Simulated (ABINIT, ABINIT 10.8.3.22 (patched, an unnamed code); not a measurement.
# Quasiparticle gap of KZnF3 (Pm-3m) in ABINIT

How does a plane-wave GW calculation on KZnF3 (Pm-3m) run from the first input to the gap?

Method: LDA and many-body steps on it, plane waves, in ABINIT 10.8.3.22 (patched build).

### Step 1. The structure

It takes space group Pm-3m (No. 221, cubic). Conventional cell: a = 4.050 Å, b = 4.050 Å, c = 4.050 Å, α = 90.00°, β = 90.00°, γ = 90.00°. K has 12 F at 2.86 Å nearest. Nearest to Zn lie 6 F at 2.03 Å. F has 2 Zn at 2.03 Å and 4 K at 2.86 Å nearest. Farther neighbours and most contacts between anions are not listed.

The cell and positions come from the Crystallography Open Database and are kept as given unless a step says otherwise.

### Step 2. Ground state

This step: ABINIT 10.8.3.22 (patched build); DFT, LDA, plane waves, norm-conserving pseudopotentials.

The ground-state density comes first.

run.abi

```
acell 3*1.0 Angstrom
rprim 
  4.050000000000 0.000000000000 0.000000000000
  0.000000000000 4.050000000000 0.000000000000
  0.000000000000 0.000000000000 4.050000000000
ntypat 3
znucl 19 30 9
natom 5
typat 1 2 3 3 3
xred 
  0.000000000000 0.000000000000 0.000000000000
  0.500000000000 0.500000000000 0.500000000000
  0.500000000000 0.500000000000 0.000000000000
  0.000000000000 0.500000000000 0.500000000000
  0.500000000000 0.000000000000 0.500000000000
pp_dirpath "pseudos"
pseudos "K.upf, Zn.upf, F.upf"
ecut 36
ngkpt 6 6 6
nshiftk 1
shiftk 0 0 0
kptopt 1
chksymbreak 0
nband 31
occopt 1
tolvrs 1e-10
nstep 60
prtwf 0
optforces 0
optstress 0
indata_prefix "in"
outdata_prefix "out"
tmpdata_prefix "tmp"
```

Started as:

```
$ abinit run.abi > log
```

Numbers of over 12 decimals in the logs are rounded to 6 here.

The log of the run:

```text
.Version 10.8.3.22 of ABINIT. v10.8.2 released Aug 2026.

 Symmetries : space group Pm -3 m (#221); Bravais cP (primitive cubic)
================================================================================
 Values of the parameters that define the memory need of the present run
     intxc =       0    ionmov =       0      iscf =       7    lmnmax =       6
     lnmax =       6     mgfft =      45  mpssoang =       3    mqgrid =    3001
     natom =       5  nloc_mem =       1    nspden =       1   nspinor =       1
    nsppol =       1      nsym =      48    n1xccc =    2501    ntypat =       3
    occopt =       1   xclevel =       1
-    mband =          31        mffmem =           1         mkmem =          20
       mpw =        4653          nfft =       91125          nkpt =          20
================================================================================
  Rough estimation (10% accuracy) of disk space for files :
================================================================================

--------------------------------------------------------------------------------
------------- Echo of variables that govern the present computation ------------
--------------------------------------------------------------------------------
 -outvars: echo values of preprocessed input variables --------
            acell      1.8897261259E+00  1.8897261259E+00  1.8897261259E+00 Bohr

      chksymbreak           0
             ecut      3.60000000E+01 Hartree
-          fftalg         112

              ixc       -1012
              kpt      0.00000000E+00  0.00000000E+00  0.00000000E+00
                       1.66666667E-01  0.00000000E+00  0.00000000E+00
                       3.33333333E-01  0.00000000E+00  0.00000000E+00
                       5.00000000E-01  0.00000000E+00  0.00000000E+00
                       1.66666667E-01  1.66666667E-01  0.00000000E+00
                       3.33333333E-01  1.66666667E-01  0.00000000E+00
                       5.00000000E-01  1.66666667E-01  0.00000000E+00
                       3.33333333E-01  3.33333333E-01  0.00000000E+00
                       5.00000000E-01  3.33333333E-01  0.00000000E+00
   [... 9 further rows ...]
                       5.00000000E-01  5.00000000E-01  3.33333333E-01
                       5.00000000E-01  5.00000000E-01  5.00000000E-01
         kptrlatt        6    0    0      0    6    0      0    0    6
          kptrlen      4.59203449E+01
P           mkmem          20
            natom           5
            nband          31
            ngfft          45      45      45
             nkpt          20
            nstep          60
             nsym          48
           ntypat           3
              occ      2.000000  2.000000  2.000000  2.000000  2.000000  2.000000
                       2.000000  2.000000  2.000000  2.000000  2.000000  2.000000
                       2.000000  2.000000  2.000000  2.000000  2.000000  2.000000
                       2.000000  2.000000  2.000000  2.000000  2.000000  2.000000
                       2.000000  0.000000  0.000000  0.000000  0.000000  0.000000
                       0.000000
        optforces           0
        optstress           0
            prtwf           0
            rprim      4.0500000000E+00  0.0000000000E+00  0.0000000000E+00
[...]
spgroup         221

           tolvrs      1.00000000E-10

             xred      0.0000000000E+00  0.0000000000E+00  0.0000000000E+00
[...]
znucl       19.00000   30.00000    9.00000

================================================================================

 chkinp: Checking input parameters for consistency.

================================================================================
== DATASET  1 ==================================================================
-   mpi_nproc: 1, omp_nthreads: -1 (-1 if OMP is not activated)

--- !DatasetInfo
iteration_state: {dtset: 1, }
dimensions: {natom: 5, nkpt: 20, mband: 31, nsppol: 1, nspinor: 1, nspden: 1, mpw: 4653, }
cutoff_energies: {ecut:  36.0, pawecutdg:  -1.0, }
electrons: {nelect:   5.00000000E+01, charge:   0.00000000E+00, occopt:   1.00000000E+00, tsmear:   1.00000000E-02, }

 Real(R)+Recip(G) space primitive vectors, cartesian coordinates (Bohr,Bohr^-1):
 R(1)=  7.6533908  0.0000000  0.0000000  G(1)=  0.1306610  0.0000000  0.0000000
 R(2)=  0.0000000  7.6533908  0.0000000  G(2)=  0.0000000  0.1306610  0.0000000
 R(3)=  0.0000000  0.0000000  7.6533908  G(3)=  0.0000000  0.0000000  0.1306610
 Unit cell volume ucvol=  4.4829270E+02 bohr^3
 Angles (23,13,12)=  9.00000000E+01  9.00000000E+01  9.00000000E+01 degrees

 getcut: wavevector=  0.0000  0.0000  0.0000  ngfft=  45  45  45
         ecut(hartree)=     36.000   => boxcut(ratio)=   2.12854

--- Pseudopotential description ------------------------------------------------
- K Generated using ONCVPSP code by D. R. Hamann
- 19.00000   9.00000  180309                  znucl, zion, pspdat
12 -1012 2 -1 2170                            pspcod,pspxc,lmax,lloc,mmax
     nproj     2     2     2
  pspatm : epsatm=    8.21740868
         --- l  ekb(1:nproj) -->
[...]
pspatm: atomic psp has been read  and splines computed

- Zn Generated using ONCVPSP code by D. R. Hamann
- 30.00000  20.00000  180309                  znucl, zion, pspdat
12 -1012 2 -1 1296                            pspcod,pspxc,lmax,lloc,mmax
     nproj     2     2     2
  pspatm : epsatm=   26.73031766
         --- l  ekb(1:nproj) -->
[...]
pspatm: atomic psp has been read  and splines computed

- F Generated using ONCVPSP code by D. R. Hamann
-  9.00000   7.00000  201202                  znucl, zion, pspdat
12 -1012 2 -1 824                             pspcod,pspxc,lmax,lloc,mmax
     nproj     2     2     1
  pspatm : epsatm=    4.94580260
         --- l  ekb(1:nproj) -->
[...]
2   -2.364936
 pspatm: atomic psp has been read  and splines computed

   2.48925671E+03                                ecore*ucvol(ha*bohr**3)
--------------------------------------------------------------------------------

_setup2: Arith. and geom. avg. npw (full set) are    4622.745    4622.720

================================================================================

--- !BeginCycle
iteration_state: {dtset: 1, }
solver: {iscf: 7, nstep: 60, nline: 4, wfoptalg: 0, }
tolerances: {tolvrs: 1.00E-10, }

     iter   Etot(hartree)      deltaE(h)  residm     vres2
 ETOT  1  -310.53356137766    -3.105E+02 2.964E-01 4.027E+03
 ETOT  2  -311.77448811128    -1.241E+00 3.123E-02 4.410E+03
 ETOT  3  -312.71263083447    -9.381E-01 5.375E-02 6.258E+02
 ETOT  4  -312.75499574375    -4.236E-02 8.028E-03 3.443E+02
 ETOT  5  -312.77311291974    -1.812E-02 6.558E-03 1.655E+02
 ETOT  6  -312.78766854589    -1.456E-02 2.142E-03 4.398E+01
 ETOT  7  -312.79233177459    -4.663E-03 2.073E-03 7.373E-03
 ETOT  8  -312.79233805352    -6.279E-06 1.794E-03 5.824E-03
 ETOT  9  -312.79233856930    -5.158E-07 1.321E-03 1.160E-03
 ETOT 10  -312.79233871907    -1.498E-07 8.599E-04 1.954E-06
 ETOT 11  -312.79233871956    -4.929E-10 1.339E-03 1.889E-07
 ETOT 12  -312.79233871961    -4.798E-11 1.080E-03 5.063E-09
 ETOT 13  -312.79233871961     6.651E-12 7.781E-04 5.734E-11

 At SCF step   13       vres2   =  5.73E-11 < tolvrs=  1.00E-10 =>converged.

--- !ResultsGS
iteration_state: {dtset: 1, }
comment   : Summary of ground state results
lattice_vectors:
- [  7.6533908,   0.0000000,   0.0000000, ]
- [  0.0000000,   7.6533908,   0.0000000, ]
- [  0.0000000,   0.0000000,   7.6533908, ]
lattice_lengths: [   7.65339,    7.65339,    7.65339, ]
lattice_angles: [ 90.000,  90.000,  90.000, ] # degrees, (23, 13, 12)
lattice_volume:   4.4829270E+02
convergence: {deltae:  6.651E-12, res2:  5.734E-11, residm:  7.781E-04, diffor:  0.000E+00, }
etotal    :  -3.12792339E+02
entropy   :   0.00000000E+00
fermie    :   5.79883345E-02
cartesian_stress_tensor: null
pressure_GPa: null
xred      :
- [  0.0000E+00,   0.0000E+00,   0.0000E+00,  K]
- [  5.0000E-01,   5.0000E-01,   5.0000E-01, Zn]
- [  5.0000E-01,   5.0000E-01,   0.0000E+00,  F]
- [  0.0000E+00,   5.0000E-01,   5.0000E-01,  F]
- [  5.0000E-01,   0.0000E+00,   5.0000E-01,  F]
cartesian_forces: null
force_length_stats: {min: null, max: null, mean: null, }

 Integrated electronic density in atomic spheres:
 ------------------------------------------------
 Atom  Sphere_radius  Integrated_density
[...]
================================================================================

 ----iterations are completed or convergence reached----

 Mean square residual over all n,k,spin=   39.557E-07; max=  77.810E-05
 reduced coordinates (array xred) for    5 atoms
       0.000000000000      0.000000000000      0.000000000000
       0.500000000000      0.500000000000      0.500000000000
       0.500000000000      0.500000000000      0.000000000000
       0.000000000000      0.500000000000      0.500000000000
       0.500000000000      0.000000000000      0.500000000000
 rms dE/dt=  0.0000E+00; max dE/dt=  0.0000E+00; dE/dt below (all hartree)
    1       0.000000000000      0.000000000000      0.000000000000
    2       0.000000000000      0.000000000000      0.000000000000
    3       0.000000000000      0.000000000000      0.000000000000
    4       0.000000000000      0.000000000000      0.000000000000
    5       0.000000000000      0.000000000000      0.000000000000

 cartesian coordinates (angstrom) at end:
    1      0.000000     0.000000     0.000000
    2      2.025000     2.025000     2.025000
    3      2.025000     2.025000     0.000000
    4      0.000000     2.025000     2.025000
    5      2.025000     0.000000     2.025000
 length scales=  1.889726125908  1.889726125908  1.889726125908 bohr
              =  1.000000000000  1.000000000000  1.000000000000 angstroms
 prteigrs : about to open file out_EIG
 Fermi (or HOMO) energy (hartree) =   0.05799   Average Vxc (hartree)=  -0.39668
 Eigenvalues (hartree) for nkpt=  20  k points:
 kpt#   1, nband= 31, wtk=  0.00463, kpt=  0.0000  0.0000  0.0000 (reduced coord)
  -4.41030   -2.74294   -2.74294   -2.74294   -0.91364   -0.71437   -0.68987   -0.68987
  -0.31435   -0.31435   -0.31435   -0.09118   -0.09118   -0.09118   -0.07225   -0.07225
  -0.07225   -0.05912   -0.05912   -0.01185   -0.01185   -0.01185   -0.00439   -0.00439
  -0.00439    0.19528    0.37504    0.37504    0.39610    0.46386    0.46386
 prteigrs : prtvol=0 or 1, do not print more k-points.

--- !EnergyTerms
iteration_state     : {dtset: 1, }
comment             : Components of total free energy in Hartree
kinetic             :  1.51372383152332E+02
hartree             :  1.22547538114094E+02
xc                  : -4.46668779229068E+01
Ewald energy        : -1.66106594764078E+02
psp_core            :  5.55274863810579E+00
local_psp           : -3.29276909130705E+02
non_local_psp       : -5.22146268064481E+01
total_energy        : -3.12792338719606E+02
total_energy_eV     : -8.51151314368291E+03
band_energy         : -3.45539911517828E+01

== END DATASET(S) ==============================================================
================================================================================

 -outvars: echo values of variables after computation  --------
           etotal     -3.1279233872E+02
            nband          31
             nkpt          20
          spgroup         221
 [... the other variables as echoed above ...]

 Calculation completed.
```

The job ended after 1.9 min (1 MPI rank of Arm Neoverse V2, shared host; peak memory 0.11 GiB).

Numbers from this step:

```
total energy               : -8511.5131 eV
gap                        : 3.736 eV
k of the valence top       : 0.5, 0.5, 0.5
k of the conduction bottom : 0, 0, 0
least direct gap           : 5.433 eV
```

The gap is indirect, with the least direct gap 1.70 eV higher.

[end of part 1 of 3]

[Paths, hosts, dates, memory and timing lines, banners, echoed tables and standing remarks are left out of the program output.]

[Logs are printed without paths, hosts, clocks, repeated set-up lines and the standing remarks that a program may print on its own settings, such as how far it seeks lower states.]

[Runs of the session that timed out or met a known fault of the program may be left out.]

[Hosts, paths, dates, database ids (printed as entryN), source tags and the programs' standing remarks are cut or masked in the printed files.]

[G0W0 gaps are taken among the corrected bands and points alone; a level outside them can change the order at an edge.]

[Where the unnamed code stands beside ABINIT at settings called matched, ABINIT's density can come from a denser mesh and the files from another edition; pairs whose starting gaps differed by over 0.03 eV were left out, so agreement reads better than it is.]
